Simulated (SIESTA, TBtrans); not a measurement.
# Green-function transport: point contact of two Al(111) tips, apexes (Al and Al) 2.71 Å apart as built, 3 x 3 cell, first of a series, part 3 of 4

The experiment to be met: the first peak of the conductance histogram of aluminium at 4.2 K lies at about 0.8 G0 and is taken as a one-atom contact (Quantum properties of atomic-sized conductors (review, 2002), arXiv cond-mat/0208239). How does the conductance change along a series of junctions, the first being point contact of two Al(111) tips, apexes (Al and Al) 2.71 Å apart as built, 3 x 3 cell? The current runs along the third cell vector; the first and last atoms are layers of the leads.

SIESTA 5.4.2 and TBtrans 5.4.2; PBE, numerical atomic orbitals (DZP), PseudoDojo norm-conserving files converted to PSML; Green functions with half-infinite leads (the session's first sound run).

So far, conductance (G₀): step 4 (T(E) at 0 V, case apex distance 2.71 Å) 1.09; step 6 (another cell, case apex distance 2.86 Å) 1.07. Also open channels of the lead: step 4 12.1.

## Step 8: Transmission at zero bias, case apex distance 3.26 Å

This step: PBE, numerical atomic orbitals (DZP), PseudoDojo norm-conserving files converted to PSML; Hamiltonian of the periodic cell between leads' self-energies (TBtrans 5.4.2).

The input, TBT.fdf:

```
TS.Voltage 0 eV
TBT.HS DEV.TSHS
%block TBT.k
  4 0 0 0.0
  0 4 0 0.0
  0 0 1 0.0
%endblock TBT.k
%block TBT.Contour.line
  from -1.02 eV to 1.02 eV
  delta 0.04 eV
  method mid-rule
%endblock TBT.Contour.line
TBT.T.Bulk true
TBT.DOS.Gf true
TBT.T.Eig 3
TBT.Elecs.Eta 0.0001 eV
%include DEV.fdf
```

Command:

```bash
OMP_NUM_THREADS=1 mpirun -n 4 tbtrans TBT.fdf > s2.tbt0.out
```

What it wrote:

```text
[set-up: chosen lines alone; mixer, timer, moment and ruler lines and repeats of a warning are left out throughout]
                           *  WELCOME TO TBtrans  *
reinit: Reading from file TBT.fdf
reinit: System Label: DEV
tbt: Number of transport k-points = 10
tbt: Electronic temperature (reference)             =  300.0000 K
tbt: No applied bias
tbt:           >> Electrodes <<
tbt: >> Left
tbt:   Chemical shift                               =    0.000000 eV
tbt:   Electronic temperature                       =  300.000000 K
[...]
Overlap          :  S(245,17574)|@R=2 =   0.00
 Right principal cell is extending out with 3456 elements:
    Atom 2 connects with atom 19
    Orbital 24 connects with orbital 245
    Hamiltonian value: |H(24,26570)|@R=-2 =  0.108E-06 eV
    Overlap          :  S(24,26570)|@R=-2 =   0.00
Region (17): [A]-device
  [ 28 -- 44 ]
  [ 1 -- 27 ]
  [ 28 -- 32 ]
  [ 45 -- 71 ]
  [ 32 -- 44 ]
Region (2): [TRI] device region
tbt: [memory] sum of electrode and sparse: 68.308 MB
tbt: Estimated file size of DEV.TBT.nc: 1.818 MB
[...]
Currents (ensure entire Fermi function window):
Left -> Right, V [V] / I [A]:  0.00000     V /  0.00000     A
Left -> Right, V [V] / P [W]:  0.00000     V /  0.00000     W
```

Run time: 10 min. Hardware: 4 MPI ranks of Arm Neoverse V1, shared host; peak memory 0.59 GiB.

One spin. Transmission against energy, zero at the Fermi level:

energy (eV), transmission and a bar from the least value:
```
   -1.000       1.02 
   -0.920       1.02 #
   -0.880       1.02 #
   -0.800       1.02 #
   -0.720       1.02 
   -0.640       1.02 
   -0.600       1.02 
   -0.520       1.02 #
   -0.440       1.03 ###
   -0.360       1.04 #####
   -0.320       1.04 ######
   -0.240       1.05 #######
   -0.160       1.06 ##########
   -0.120       1.09 ###############
   -0.040       1.03 ##
    0.000       1.04 #####
    0.040       1.06 ########
    0.120       1.07 ###########
    0.160       1.07 ############
    0.240       1.08 #############
    0.280       1.09 ###############
    0.320       1.08 ##############
    0.360       1.07 ############
    0.440       1.07 ############
    0.520       1.08 #############
    0.600       1.09 ###############
    0.640       1.09 ################
    0.720       1.10 #################
    0.800       1.11 #####################
    0.880       1.13 ########################
    0.920       1.14 ##########################
    1.000       1.16 ##############################
```

The conductance is 1.05 G0, 4.1 % under that of the case apex distance 2.71 Å. The largest eigenchannels at the Fermi level pass 0.98, 0.037 and 0.026 (means over the transverse mesh).

## Step 9: The junction at zero bias, case apex distance 3.76 Å

This step: PBE, numerical atomic orbitals (DZP), PseudoDojo norm-conserving files converted to PSML; periodic run of the junction (SIESTA 5.4.2).

Changed here: apex distance 3.76 Å.

The input, DEV.fdf:

```
SystemLabel DEV
NumberOfAtoms 71
NumberOfSpecies 1
%block ChemicalSpeciesLabel
  1 13 Al
%endblock ChemicalSpeciesLabel
LatticeConstant 1.0 Ang
%block LatticeVectors
  8.570134 0.000000 0.000000
  4.285067 7.421954 0.000000
  0.000000 0.000000 26.851701
%endblock LatticeVectors
AtomicCoordinatesFormat Ang
%block AtomicCoordinatesAndAtomicSpecies
  0.000000 0.000000 1.166248 1
  1.428356 2.473985 1.166248 1
  2.856711 4.947969 1.166248 1
  2.856711 0.000000 1.166248 1
  4.285067 2.473985 1.166248 1
  5.713423 4.947969 1.166248 1
  5.713423 0.000000 1.166248 1
  7.141778 2.473985 1.166248 1
  8.570134 4.947969 1.166248 1
  1.428356 0.824662 3.498743 1
  2.856711 3.298646 3.498743 1
  4.285067 5.772631 3.498743 1
  4.285067 0.824662 3.498743 1
  5.713423 3.298646 3.498743 1
  7.141778 5.772631 3.498743 1
  7.141778 0.824662 3.498743 1
  8.570134 3.298646 3.498743 1
  9.998490 5.772631 3.498743 1
  2.856711 1.649323 5.831238 1
  4.285067 4.123308 5.831238 1
  5.713423 6.597292 5.831238 1
  5.713423 1.649323 5.831238 1
  7.141778 4.123308 5.831238 1
  8.570134 6.597292 5.831238 1
  8.570134 1.649323 5.831238 1
  9.998490 4.123308 5.831238 1
  11.426846 6.597292 5.831238 1
  5.713423 4.947969 8.163733 1
  4.285067 2.473985 8.163733 1
  7.141778 2.473985 8.163733 1
  5.713423 3.298646 10.379603 1
  5.713423 3.298646 14.139603 1
  5.713423 4.947969 16.355473 1
  4.285067 2.473985 16.355473 1
  7.141778 2.473985 16.355473 1
  2.856711 1.649323 18.687969 1
  4.285067 4.123308 18.687969 1
  5.713423 6.597292 18.687969 1
  5.713423 1.649323 18.687969 1
  7.141778 4.123308 18.687969 1
  8.570134 6.597292 18.687969 1
  8.570134 1.649323 18.687969 1
  9.998490 4.123308 18.687969 1
  11.426846 6.597292 18.687969 1
  0.000000 0.000000 21.020464 1
  1.428356 2.473985 21.020464 1
  2.856711 4.947969 21.020464 1
  2.856711 0.000000 21.020464 1
  4.285067 2.473985 21.020464 1
  5.713423 4.947969 21.020464 1
  5.713423 0.000000 21.020464 1
  7.141778 2.473985 21.020464 1
  8.570134 4.947969 21.020464 1
  1.428356 0.824662 23.352959 1
  2.856711 3.298646 23.352959 1
  4.285067 5.772631 23.352959 1
  4.285067 0.824662 23.352959 1
  5.713423 3.298646 23.352959 1
  7.141778 5.772631 23.352959 1
  7.141778 0.824662 23.352959 1
  8.570134 3.298646 23.352959 1
  9.998490 5.772631 23.352959 1
  2.856711 1.649323 25.685454 1
  4.285067 4.123308 25.685454 1
  5.713423 6.597292 25.685454 1
  5.713423 1.649323 25.685454 1
  7.141778 4.123308 25.685454 1
  8.570134 6.597292 25.685454 1
  8.570134 1.649323 25.685454 1
  9.998490 4.123308 25.685454 1
  11.426846 6.597292 25.685454 1
%endblock AtomicCoordinatesAndAtomicSpecies
XC.Functional GGA
XC.Authors PBE
PAO.BasisSize DZP
PAO.EnergyShift 0.01 Ry
PAO.SplitNorm 0.15
Mesh.Cutoff 250 Ry
ElectronicTemperature 300 K
Spin non-polarized
MaxSCFIterations 200
SCF.MustConverge true
SCF.DM.Tolerance 0.0001
SCF.H.Tolerance 0.001 eV
SCF.Mixer.Method Pulay
SCF.Mixer.Weight 0.05
SCF.Mixer.History 10
WriteMullikenPop 1
%block kgrid.MonkhorstPack
  4 0 0 0.0
  0 4 0 0.0
  0 0 2 0.0
%endblock kgrid.MonkhorstPack
%block TS.Elecs
  Left
  Right
%endblock TS.Elecs
%block TS.Elec.Left
  HS ELEC.TSHS
  chemical-potential Left
  semi-inf-direction -A3
  electrode-position 1
  bulk false
  Eta 0.0001 eV
  Out-of-core true
  tbt.Out-of-core false
%endblock TS.Elec.Left
%block TS.Elec.Right
  HS ELEC.TSHS
  chemical-potential Right
  semi-inf-direction +A3
  electrode-position end -1
  bulk false
  Eta 0.0001 eV
  Out-of-core true
  tbt.Out-of-core false
%endblock TS.Elec.Right
%block TS.ChemPots
  Left
  Right
%endblock TS.ChemPots
%block TS.ChemPot.Left
  mu V/2
  contour.eq
    begin
      C-Left
      T-Left
    end
%endblock TS.ChemPot.Left
%block TS.Contour.C-Left
  part circle
  from -30.0 eV + V/2 to -10 kT + V/2
  points 25
  method g-legendre
%endblock TS.Contour.C-Left
%block TS.Contour.T-Left
  part tail
  from prev to inf
  points 10
  method g-fermi
%endblock TS.Contour.T-Left
%block TS.ChemPot.Right
  mu -V/2
  contour.eq
    begin
      C-Right
      T-Right
    end
%endblock TS.ChemPot.Right
%block TS.Contour.C-Right
  part circle
  from -30.0 eV - V/2 to -10 kT - V/2
  points 25
  method g-legendre
%endblock TS.Contour.C-Right
%block TS.Contour.T-Right
  part tail
  from prev to inf
  points 10
  method g-fermi
%endblock TS.Contour.T-Right
TS.Elecs.Neglect.Principal true
TS.Contours.Eq.Pole 2.5 eV
%block TS.Contours.nEq
  neq
%endblock TS.Contours.nEq
%block TS.Contour.nEq.neq
  part line
  from -|V|/2 - 5 kT to |V|/2 + 5 kT
  delta 0.02 eV
  method mid-rule
%endblock TS.Contour.nEq.neq
SaveElectrostaticPotential true
DM.UseSaveDM true
SolutionMethod diagon
TS.HS.Save true
```

Command:

```bash
OMP_NUM_THREADS=1 mpirun -n 4 siesta DEV.fdf > s3.scf0.out
```

What it wrote:

```text
[...]
initatomlists: Number of atoms, orbitals, and projectors:     71   923  1278
siesta: k-grid: Number of k-points = 23
Attempting to read DM from file... Failed...
InitMesh: MESH = 72 x 72 x 256 = 1327104
[...]
iscf     Eharris(eV)        E_KS(eV)     FreeEng(eV)     dDmax    Ef(eV) dHmax(eV)
[...]
scf:   14    -4460.200035    -4460.200021    -4460.266515  0.000058 -4.408231  0.002679
   scf:   15    -4460.200071    -4460.200047    -4460.266538  0.000247 -4.408460  0.001486
   scf:   16    -4460.200056    -4460.200052    -4460.266543  0.000038 -4.408447  0.001310
   scf:   17    -4460.200060    -4460.200056    -4460.266546  0.000039 -4.408400  0.000903
[...]
SCF Convergence by DM+H criterion
max |DM_out - DM_in|         :     0.0000391136
max |H_out - H_in|      (eV) :     0.0009027400
SCF cycle converged after 17 iterations
siesta:         Total =   -4460.200056
siesta:         Fermi =      -4.408400
dhscf: Vacuum level (max, mean) =   -0.402239   -0.439849 eV
Job completed
```

The job ended after 8.9 min (4 MPI ranks; peak memory 2.1 GiB).

## Step 10: Transmission at zero bias, case apex distance 3.76 Å

This step: PBE, numerical atomic orbitals (DZP), PseudoDojo norm-conserving files converted to PSML; Hamiltonian of the periodic cell between leads' self-energies (TBtrans 5.4.2).

TBT.fdf is that of step 8.

Command:

```bash
OMP_NUM_THREADS=1 mpirun -n 4 tbtrans TBT.fdf > s3.tbt0.out
```

What it wrote:

```text
[set-up: chosen lines alone; mixer, timer, moment and ruler lines and repeats of a warning are left out throughout]
                           *  WELCOME TO TBtrans  *
reinit: Reading from file TBT.fdf
reinit: System Label: DEV
tbt: Number of transport k-points = 10
tbt: Electronic temperature (reference)             =  300.0000 K
tbt: No applied bias
tbt:           >> Electrodes <<
tbt: >> Left
tbt:   Chemical shift                               =    0.000000 eV
tbt:   Electronic temperature                       =  300.000000 K
[...]
Overlap          :  S(245,17574)|@R=2 =   0.00
 Right principal cell is extending out with 3456 elements:
    Atom 2 connects with atom 19
    Orbital 24 connects with orbital 245
    Hamiltonian value: |H(24,26570)|@R=-2 =  0.108E-06 eV
    Overlap          :  S(24,26570)|@R=-2 =   0.00
Region (17): [A]-device
  [ 28 -- 44 ]
  [ 1 -- 27 ]
  [ 28 -- 32 ]
  [ 45 -- 71 ]
  [ 32 -- 44 ]
Region (2): [TRI] device region
tbt: [memory] sum of electrode and sparse: 68.273 MB
tbt: Estimated file size of DEV.TBT.nc: 1.818 MB
[...]
Currents (ensure entire Fermi function window):
Left -> Right, V [V] / I [A]:  0.00000     V /  0.00000     A
Left -> Right, V [V] / P [W]:  0.00000     V /  0.00000     W
```

It took 10 min on 4 MPI ranks; peak memory 0.59 GiB.

One spin. Transmission against energy, zero at the Fermi level:

| energy (eV) | transmission |
| --- | --- |
| -1.000 | 0.853 |
| -0.920 | 0.862 |
| -0.880 | 0.868 |
| -0.800 | 0.884 |
| -0.720 | 0.890 |
| -0.640 | 0.894 |
| -0.600 | 0.894 |
| -0.560 | 0.903 |
| -0.520 | 0.902 |
| -0.440 | 0.884 |
| -0.360 | 0.867 |
| -0.320 | 0.860 |
| -0.240 | 0.845 |
| -0.160 | 0.846 |
| -0.120 | 0.862 |
| -0.080 | 0.865 |
| -0.040 | 0.857 |
| 0.000 | 0.849 |
| 0.040 | 0.838 |
| 0.120 | 0.815 |
| 0.160 | 0.807 |
| 0.240 | 0.808 |
| 0.320 | 0.821 |
| 0.360 | 0.804 |
| 0.440 | 0.781 |
| 0.520 | 0.774 |
| 0.600 | 0.765 |
| 0.640 | 0.758 |
| 0.720 | 0.738 |
| 0.800 | 0.739 |
| 0.880 | 0.739 |
| 0.920 | 0.738 |
| 1.000 | 0.738 |

The conductance is 0.847 G0, 22 % under that of the case apex distance 2.71 Å. The largest eigenchannels at the Fermi level pass 0.83 and 0.0086 (means over the transverse mesh).

## Step 11: The junction at zero bias, case apex distance 4.36 Å

This step: PBE, numerical atomic orbitals (DZP), PseudoDojo norm-conserving files converted to PSML; periodic run of the junction (SIESTA 5.4.2).

Changed here: apex distance 4.36 Å.

Edit DEV.fdf of step 9 so:

```diff
@@ -10,3 +10,3 @@
   4.285067 7.421954 0.000000
-  0.000000 0.000000 26.851701
+  0.000000 0.000000 27.451701
 %endblock LatticeVectors
@@ -45,42 +45,42 @@
   5.713423 3.298646 10.379603 1
-  5.713423 3.298646 14.139603 1
-  5.713423 4.947969 16.355473 1
-  4.285067 2.473985 16.355473 1
-  7.141778 2.473985 16.355473 1
-  2.856711 1.649323 18.687969 1
-  4.285067 4.123308 18.687969 1
-  5.713423 6.597292 18.687969 1
-  5.713423 1.649323 18.687969 1
-  7.141778 4.123308 18.687969 1
-  8.570134 6.597292 18.687969 1
-  8.570134 1.649323 18.687969 1
-  9.998490 4.123308 18.687969 1
-  11.426846 6.597292 18.687969 1
-  0.000000 0.000000 21.020464 1
-  1.428356 2.473985 21.020464 1
-  2.856711 4.947969 21.020464 1
-  2.856711 0.000000 21.020464 1
-  4.285067 2.473985 21.020464 1
-  5.713423 4.947969 21.020464 1
-  5.713423 0.000000 21.020464 1
-  7.141778 2.473985 21.020464 1
-  8.570134 4.947969 21.020464 1
-  1.428356 0.824662 23.352959 1
-  2.856711 3.298646 23.352959 1
-  4.285067 5.772631 23.352959 1
-  4.285067 0.824662 23.352959 1
-  5.713423 3.298646 23.352959 1
-  7.141778 5.772631 23.352959 1
-  7.141778 0.824662 23.352959 1
-  8.570134 3.298646 23.352959 1
-  9.998490 5.772631 23.352959 1
-  2.856711 1.649323 25.685454 1
-  4.285067 4.123308 25.685454 1
-  5.713423 6.597292 25.685454 1
-  5.713423 1.649323 25.685454 1
-  7.141778 4.123308 25.685454 1
-  8.570134 6.597292 25.685454 1
-  8.570134 1.649323 25.685454 1
-  9.998490 4.123308 25.685454 1
-  11.426846 6.597292 25.685454 1
+  5.713423 3.298646 14.739603 1
+  5.713423 4.947969 16.955473 1
+  4.285067 2.473985 16.955473 1
+  7.141778 2.473985 16.955473 1
+  2.856711 1.649323 19.287969 1
+  4.285067 4.123308 19.287969 1
+  5.713423 6.597292 19.287969 1
+  5.713423 1.649323 19.287969 1
+  7.141778 4.123308 19.287969 1
+  8.570134 6.597292 19.287969 1
+  8.570134 1.649323 19.287969 1
+  9.998490 4.123308 19.287969 1
+  11.426846 6.597292 19.287969 1
+  0.000000 0.000000 21.620464 1
+  1.428356 2.473985 21.620464 1
+  2.856711 4.947969 21.620464 1
+  2.856711 0.000000 21.620464 1
+  4.285067 2.473985 21.620464 1
+  5.713423 4.947969 21.620464 1
+  5.713423 0.000000 21.620464 1
+  7.141778 2.473985 21.620464 1
+  8.570134 4.947969 21.620464 1
+  1.428356 0.824662 23.952959 1
+  2.856711 3.298646 23.952959 1
+  4.285067 5.772631 23.952959 1
+  4.285067 0.824662 23.952959 1
+  5.713423 3.298646 23.952959 1
+  7.141778 5.772631 23.952959 1
+  7.141778 0.824662 23.952959 1
+  8.570134 3.298646 23.952959 1
+  9.998490 5.772631 23.952959 1
+  2.856711 1.649323 26.285454 1
+  4.285067 4.123308 26.285454 1
+  5.713423 6.597292 26.285454 1
+  5.713423 1.649323 26.285454 1
+  7.141778 4.123308 26.285454 1
+  8.570134 6.597292 26.285454 1
+  8.570134 1.649323 26.285454 1
+  9.998490 4.123308 26.285454 1
+  11.426846 6.597292 26.285454 1
 %endblock AtomicCoordinatesAndAtomicSpecies
```

Command:

```bash
OMP_NUM_THREADS=1 mpirun -n 4 siesta DEV.fdf > s4.scf0.out
```

What it wrote:

```text
[...]
initatomlists: Number of atoms, orbitals, and projectors:     71   923  1278
siesta: k-grid: Number of k-points = 23
Attempting to read DM from file... Failed...
InitMesh: MESH = 72 x 72 x 270 = 1399680
[...]
iscf     Eharris(eV)        E_KS(eV)     FreeEng(eV)     dDmax    Ef(eV) dHmax(eV)
[...]
scf:   15    -4459.990282    -4459.990261    -4460.061198  0.000202 -4.401437  0.001691
   scf:   16    -4459.990273    -4459.990267    -4460.061203  0.000074 -4.401422  0.001553
   scf:   17    -4459.990281    -4459.990274    -4460.061209  0.000126 -4.401447  0.000879
   scf:   18    -4459.990282    -4459.990278    -4460.061211  0.000065 -4.401415  0.000604
[...]
SCF Convergence by DM+H criterion
max |DM_out - DM_in|         :     0.0000653522
max |H_out - H_in|      (eV) :     0.0006036917
SCF cycle converged after 18 iterations
siesta:         Total =   -4459.990278
siesta:         Fermi =      -4.401415
dhscf: Vacuum level (max, mean) =   -0.381547   -0.413788 eV
Job completed
```

Run time: 9.6 min. Hardware: 4 MPI ranks; peak memory 2.1 GiB.

## Step 12: Transmission at zero bias, case apex distance 4.36 Å

This step: PBE, numerical atomic orbitals (DZP), PseudoDojo norm-conserving files converted to PSML; Hamiltonian of the periodic cell between leads' self-energies (TBtrans 5.4.2).

TBT.fdf is that of step 10.

Command:

```bash
OMP_NUM_THREADS=1 mpirun -n 4 tbtrans TBT.fdf > s4.tbt0.out
```

What it wrote:

```text
[set-up: chosen lines alone; mixer, timer, moment and ruler lines and repeats of a warning are left out throughout]
                           *  WELCOME TO TBtrans  *
reinit: Reading from file TBT.fdf
reinit: System Label: DEV
tbt: Number of transport k-points = 10
tbt: Electronic temperature (reference)             =  300.0000 K
tbt: No applied bias
tbt:           >> Electrodes <<
tbt: >> Left
tbt:   Chemical shift                               =    0.000000 eV
tbt:   Electronic temperature                       =  300.000000 K
[...]
Overlap          :  S(245,17574)|@R=2 =   0.00
 Right principal cell is extending out with 3456 elements:
    Atom 2 connects with atom 19
    Orbital 24 connects with orbital 245
    Hamiltonian value: |H(24,26570)|@R=-2 =  0.108E-06 eV
    Overlap          :  S(24,26570)|@R=-2 =   0.00
Region (17): [A]-device
  [ 28 -- 44 ]
  [ 1 -- 27 ]
  [ 28 -- 32 ]
  [ 45 -- 71 ]
  [ 32 -- 44 ]
Region (3): [TRI] device region
tbt: [memory] sum of electrode and sparse: 68.231 MB
tbt: Estimated file size of DEV.TBT.nc: 1.818 MB
[...]
Currents (ensure entire Fermi function window):
Left -> Right, V [V] / I [A]:  0.00000     V /  0.00000     A
Left -> Right, V [V] / P [W]:  0.00000     V /  0.00000     W
```

It took 10 min on 4 MPI ranks; peak memory 0.58 GiB.

One spin. The transmission by energy, zero at the Fermi level:

energy (eV), transmission and a bar from the least value:
```
   -1.000      0.387 ##########
   -0.920      0.399 #############
   -0.800      0.429 ###################
   -0.720      0.443 #######################
   -0.600      0.457 ##########################
   -0.560      0.476 ##############################
   -0.520      0.475 ##############################
   -0.440      0.447 #######################
   -0.320      0.423 ##################
   -0.240      0.413 ################
   -0.160      0.416 ################
   -0.080      0.458 ##########################
   -0.040      0.452 #########################
    0.000      0.427 ###################
    0.040      0.411 ###############
    0.160      0.390 ###########
    0.240      0.392 ###########
    0.320      0.405 ##############
    0.440      0.372 #######
    0.520      0.368 ######
    0.600      0.361 ####
    0.720      0.342 
    0.800      0.344 
    0.920      0.344 
    1.000      0.344
```

The conductance is 0.429 G0, 0.39 times that of the case apex distance 2.71 Å. At the Fermi level one eigenchannel carries it, with T = 0.42 (means over the transverse mesh).

(Continued in part 4 of 4.)

[Logs are printed without paths, hosts, clocks, repeated set-up lines and the standing remarks that a program may print on its own settings, such as how far it seeks lower states.]

[Hosts, paths, dates, database ids (printed as entryN), source tags and the programs' standing remarks are cut or masked in the printed files.]

[The hand estimate by Mott's formula is printed only where it lies within 25 % of the full integral.]
